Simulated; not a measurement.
# SiC (F-43m): Si_C, q = +1, part 2 of 2

One charge state (+1) of a antisite in SiC (F-43m), run in a cell of 54 host atoms with 1 C taken out and 1 Si put in.

Plane-wave PAW DFT, r2SCAN; relaxation and single points of a defect supercell at fixed charge in a uniform background.

So far: Starting point; Geometry, r2SCAN.

## (3) Levels and charges at this geometry

Level of this step: plane-wave PAW DFT, r2SCAN; single point of a charged defect supercell on the structure relaxed with r2SCAN; PAW set soft_1.

This run also reports how far each state near the gap is spread, and the spin density at the nuclei.

qp1_M1.point/input.yaml

```yaml
crystal:
  checkpoint: "../qp1_M1.relax.run"
  host: checkpoint
total_charge: 1
basis:
  ecutwfc: 500
  xc_grid: 2
hamiltonian:
  xc: r2scan
  pseudopotentials: { kind: paw, paw: { folder: soft_1 } }
kpoints:
  mp_grid: { grid: [2, 2, 2], shift: [0.5, 0.5, 0.5] }
magnetization:
  spin_polarized: true
  initial_magnetization: 1
  spin_locking: { lock_magnetization: hard }
scf:
  occupations: { method: fixed }
  max_iter: 100
output:
  forces: true
  eigenvalues: true
  charged_corrections:
    epsilon: 7.06
    static_epsilon: 10.43
    defect_position: [0.416667, 0.416667, 0.416667]
  eigenstates: { localisation: true }
  populations: true
  efg: {}
checkpoint:
  read: "../qp1_M1.relax.run"
  write: "../qp1_M1.point.run"
  compress: false
  write_wavefunctions: false
  write_every: 100000
```

The run is started by

```
> dft run input.yaml --threads 4 --pin off --max-ram 7536MiB --backend cpu --events-out ev --progress --plain --runs-dir out
```

Numbers of over 12 decimals in the logs are rounded to 6 here.

Output:

```text
[...]
crystal.checkpoint: the structure is that of <dir>, a `relax` run, at its step 6: its result, under r2scan at a charge of 1 e; 54 atoms read, 0 with a starting moment; crystal.structure_sha256 for this input is
[...]
Crystal: 54 atoms, lattice volume = 558.142 Å³
Basis set: ecut = 500 eV, 14163 PW (Γ), exchange–correlation on 144×144×144 points (8 copies of the dense FFT grid, shifted against one another)
Bands: 162, of which v1, the nominal top of the filled ones, is band 108 counted from 1 (107 counted from 0)
Symmetry: 1 space group operations
[...]
k-points: 4 of 8 (time reversal used)
[...]
Stability of the state it starts from, as read at its close in the collinear treatment: not read, because the mixer in use, unlike msr1, does not test its closes by its own steps (another_mixer); its run was given moments
Starting moments: Σ|m| = 1 μB on 54 of 54 sites; this step starts from the density that it was given
[...]
SCF iter   1: F=—  HF=-24458.548276 eV  |F-HF|=—  |Δ(HF+E_count)|=         —  Δρ=3.03e-7 (↑2.79e-7 ↓3.03e-7)  dr2=2.02e-9  dr2_τ=5.88e-12  dr2_m=4.78e-12  M=1.000 μB ∫|m|=1.106 μB  β_m=1.20  ethr=2.99e-12  ⟨swp⟩=3.2  Hψ=3048  notcnv=0
[...]
SCF iter   2: F=-24458.548276 eV  HF=-24458.548276 eV  |F-HF|=7.28e-12  |Δ(HF+E_count)|=  1.27e-10  Δρ=2.17e-7 (↑2.17e-7 ↓2.11e-7)  dr2=1.04e-9  dr2_τ=3.19e-12  dr2_m=5.35e-13  M=1.000 μB ∫|m|=1.106 μB  ethr=1.00e-12  ⟨swp⟩=1.5  Hψ=1494  notcnv=0
SCF 1 converged in 2 iterations: F = -24458.548276 eV  dr2 = 1.04e-9
[...]
this state was not tested for a lower state beside it, because the mixer in use, unlike msr1, does not test its closes by its own steps (another_mixer; see scf.mixing.algorithm and scf.lower_state_search)
SCF converged after 2 iterations
Magnetization: 1.0000 μB (108.0000 up, 107.0000 down)
Absolute magnetization: 1.1081 μB (∫|ρ↑−ρ↓|, with the PAW one-centre terms)
[...]
Per-site moments (μB) at R_I (Å): [(-5.306199019053293e-5, 0.777595), (0.00273299, 0.776224), (0.00653437, 0.770742), [... 51 left out ...]
Free energy (F): -24458.548276 eV
[...]
Internal energy: -24458.548276 eV  (E = F + TS)
E sigma→0 (E₀):  -24458.548276 eV
Fermi energy:    10.166867 (↑ 9.912711, ↓ 10.166867) eV
[...]
--- Forces (eV/Å), atoms counted from 1 ---
  atom   1  Si     0.00216518     0.00104717     0.00057924
  atom   2  C      0.00030634     0.00111046     0.00059111
  [... 13 atoms left out ...]
  atom  16  C      0.00024719     0.00200800     0.00101198
  [... 9 atoms left out ...]
  atom  26  C      0.00117112     0.00252878    -0.00146367
  atom  27  Si     0.00278961    -0.00126631    -0.00041976
  atom  28  Si    -0.00040047     0.00622011     0.00565088
  atom  29  Si     0.00046762    -0.00230754     0.00023560
  [... 2 atoms left out ...]
  atom  32  C      0.00061383     0.00079061    -0.00059612
  atom  33  Si     0.00037377    -0.00129650     0.00064167
  [... 6 atoms left out ...]
  atom  40  C     -0.00129194     0.00229846     0.00339941
  [... 3 atoms left out ...]
  atom  44  C      0.00161902     0.00035085    -0.00005377
  atom  45  Si     0.00258778    -0.00503674    -0.00371965
  [... 9 atoms left out ...]
  max |Σ_I F_I| component: 4.60e-3 eV/Å
--- PAW observables at the nuclei: V_zz in 10²¹ V/m², potentials from the cell's mean, atoms counted from 1 ---
  [... 30 lines on atoms farther from the defect left out ...]
  atom  16  C  V_zz =    -0.405113   η = 0.6476   by run symmetry: allowed
            electrostatic potential = -418.544948 V   contact ρ = 865.733515 e/Å³   contact ρ_s (e/Å³): all electrons +0.082154, valence +0.150846
  [... 18 lines on atoms farther from the defect left out ...]
  atom  26  C  V_zz =    -0.720069   η = 0.8060   by run symmetry: allowed
[...]
atom  27  Si V_zz =    -1.827060   η = 0.0657   by run symmetry: allowed
[...]
atom  28  Si V_zz =    -4.054299   η = 0.9458   by run symmetry: allowed
[...]
atom  29  Si V_zz =    -0.728486   η = 0.7421   by run symmetry: allowed
[...]
atom  32  C  V_zz =    +0.444566   η = 0.2555   by run symmetry: allowed
[...]
atom  33  Si V_zz =    +0.766766   η = 0.9030   by run symmetry: allowed
[...]
atom  40  C  V_zz =    -0.420412   η = 0.2558   by run symmetry: allowed
[...]
atom  44  C  V_zz =    +0.362791   η = 0.6796   by run symmetry: allowed
[...]
atom  45  Si V_zz =    +1.040956   η = 0.8128   by run symmetry: allowed
[...]
--- Charged-cell corrections in eV (Makov–Payne, q = +1.000 e, ε = 7.060 of the electrons, 10.430 with the ions) ---
[...]
E_corr1          = +0.357746  (monopole, q²α_M/2εL)
  F Makov-Payne    = n/a  (the rows are of the electrons' constant alone; dft place-levels tells what screens the charge)
[...]
--- Band table (eV; the first three rows and the last of 8) ---
[...]
[... further k-points left out ...]
--- Löwdin populations: 54 sites ---
  site symbol       q [e]    m [muB]
     0     Si      2.9334    -0.0002
     1      C      4.9666     0.0048
  [... 13 atoms left out ...]
    15      C      4.9343     0.0873
  [... 9 atoms left out ...]
    25      C      4.9607     0.0125
    26     Si      3.1620    -0.0099
    27     Si      4.0391     0.2704
    28     Si      3.1432     0.0240
  [... 2 atoms left out ...]
    31      C      4.9468     0.0567
    32     Si      3.1325     0.0417
  [... 6 atoms left out ...]
    39      C      4.9344     0.0889
  [... 3 atoms left out ...]
    43      C      4.9418     0.0706
    44     Si      3.1247     0.0544
  [... 9 atoms left out ...]
  spilling = 0.010274 (of n_electrons = 215.000000)
```

Run time: 50 s. Hardware: 4 threads of Arm Neoverse V1, shared host; peak memory 2.7 GiB; 3.3 min of CPU time.

From eigenstates.tsv, first k-point; energies on the run's zero. The participation number counts the atoms that a state is spread over, of 54; bands count from 0.

| spin | band | energy (eV) | occupation | participation | largest share on | share |
| --- | --- | --- | --- | --- | --- | --- |
| down | 101 | 8.741 | 1.00 | 36.2 | C50 | 0.06 |
| down | 102 | 8.745 | 1.00 | 36.1 | C18 | 0.05 |
| down | 103 | 9.180 | 1.00 | 30.8 | C52 | 0.05 |
| down | 104 | 9.188 | 1.00 | 30.6 | C6 | 0.05 |
| down | 105 | 9.530 | 1.00 | 10.6 | Si28 | 0.22 |
| down | 106 | 10.167 | 1.00 | 11.1 | Si28 | 0.21 |
| down | 107 | 10.276 | 0.00 | 10.7 | Si28 | 0.22 |
| down | 108 | 12.213 | 0.00 | 47.5 | Si27 | 0.05 |
| down | 109 | 12.312 | 0.00 | 48.5 | Si3 | 0.04 |
| down | 110 | 12.316 | 0.00 | 48.5 | Si19 | 0.04 |
| down | 111 | 13.071 | 0.00 | 49.0 | Si35 | 0.04 |
| up | 102 | 8.713 | 1.00 | 35.8 | C50 | 0.06 |
| up | 103 | 9.140 | 1.00 | 30.7 | C6 | 0.06 |
| up | 104 | 9.146 | 1.00 | 30.8 | C52 | 0.06 |
| up | 105 | 9.460 | 1.00 | 10.8 | Si28 | 0.22 |
| up | 106 | 9.871 | 1.00 | 13.0 | Si28 | 0.19 |
| up | 107 | 9.913 | 1.00 | 12.4 | Si28 | 0.19 |
| up | 108 | 12.203 | 0.00 | 47.4 | Si27 | 0.05 |
| up | 109 | 12.283 | 0.00 | 48.2 | Si3 | 0.04 |
| up | 110 | 12.297 | 0.00 | 48.4 | Si19 | 0.04 |
| up | 111 | 13.035 | 0.00 | 45.5 | Si28 | 0.04 |
| up | 112 | 13.049 | 0.00 | 46.1 | Si28 | 0.04 |

Löwdin populations of the atoms near the centre, and their excess over far atoms of the same element, which can also hold differences between inequivalent host sites (the log counts sites from 0):

| atom | distance from the centre (Å) | electrons | excess |
| --- | --- | --- | --- |
| Si28 | 0.02 | 4.039 | 1.109 |
| Si27 | 2.14 | 3.162 | 0.232 |
| Si33 | 2.15 | 3.133 | 0.202 |
| Si45 | 2.16 | 3.125 | 0.195 |
| Si29 | 2.16 | 3.143 | 0.213 |
| C16 | 3.11 | 4.934 | -0.028 |
| C44 | 3.11 | 4.942 | -0.021 |
| C32 | 3.12 | 4.947 | -0.016 |

The largest moments in the atoms' spheres: Si28 0.11, C40 0.06, C16 0.06, C44 0.05, C12 0.04, C32 0.04 μB.

Isotropic hyperfine couplings from the contact spin densities (Fermi contact term with core polarisation, no dipolar part), the largest:

| atom | isotope | distance from the centre (Å) | contact spin density (e/Å³) | A (MHz) |
| --- | --- | --- | --- | --- |
| Si28 | 29Si | 0.02 | 0.313 | -41.2 |
| C40 | 13C | 3.12 | 0.0845 | 14.1 |
| C16 | 13C | 3.11 | 0.0822 | 13.7 |
| Si27 | 29Si | 2.14 | -0.0985 | 13.0 |
| C44 | 13C | 3.11 | 0.0630 | 10.5 |
| Si3 | 29Si | 4.74 | -0.0753 | 9.9 |
| C12 | 13C | 3.13 | 0.0581 | 9.7 |
| C32 | 13C | 3.12 | 0.0478 | 8.0 |
| Si7 | 29Si | 4.75 | -0.0584 | 7.7 |
| C24 | 13C | 3.14 | 0.0451 | 7.5 |

From the caveats of place-levels on the r2SCAN run of this state at a 2×2×2 shifted mesh, each cut to its opening words:

- charge +1 (1 μB): it parts from the run at its places by a charge that spreads by about 1.6 Å along one vector (1.3 Å or more is wide), by its potential at epsilon 7.06, taken [...]
- charge +1 (1 μB): filled levels lie above empty ones at the fixed electron count
- charge +1 (1 μB): flagged: stability check not made

## (4) What came out

| Quantity | Value |
| --- | --- |
| charge | +1 |
| total moment | 1.00 μB, locked in the input |
| energy gained in the first finished relaxation of this state as set up | 7.00 eV, from the randomly displaced start |
| largest displacement from the ideal sites | 0.27 Å |
| neighbours of Si28 | Si 2.13, Si 2.15, Si 2.16, Si 2.17, C 3.11, C 3.11, C 3.11, C 3.12, C 3.12, C 3.12, C 3.12, C 3.13, C 3.13, C 3.14 Å |
| correction by place-levels, image charge and alignment (r2SCAN) | 0.34 eV |
| move of Si28 off its site | 0.02 Å |
| states at the filling edge | highest filled above lowest empty |

In words: At charge +1 the cell relaxes by 7.00 eV from its start (a figure that depends in part on that start) in its first finished relaxation; after the last one (r2SCAN) atoms stand up to 0.27 Å from the ideal sites. place-levels (r2SCAN) holds charge +1 at 1 μB, and puts (+2/+1) at -0.08 eV (with band filling) and (+1/0) at 0.32 eV above the valence top, with a gap of 1.71 eV. The energy fell by 7.001 eV from the randomly displaced start; against the sites as typed, Si45 ends farthest off, by 0.27 Å, once the mean shift is taken out. Against a neutral run at the same places, place-levels reads the difference in charge as wide (1.63 Å where it is widest against the cell, wide from 1.31 Å); the carrier so read can be that of either run. Under r2SCAN at a 2×2×2 shifted mesh, the highest filled level lies above the lowest empty one, over k-points or spin channels, which fixed occupations don't describe. Limits: r2SCAN makes the gap too small and tends to spread out bound carriers.

[Logs are printed without paths, hosts, clocks, repeated set-up lines and the standing remarks that a program may print on its own settings, such as how far it seeks lower states.]

[Hosts, paths, dates, database ids (printed as entryN), source tags and the programs' standing remarks are cut or masked in the printed files.]

[A defect's name tells the site on which it was built; relaxed atoms can leave that site.]

[For some hosts the program warned that the k-mesh of the response run may be too coarse for force constants and the static dielectric constant; such warnings are not shown here.]
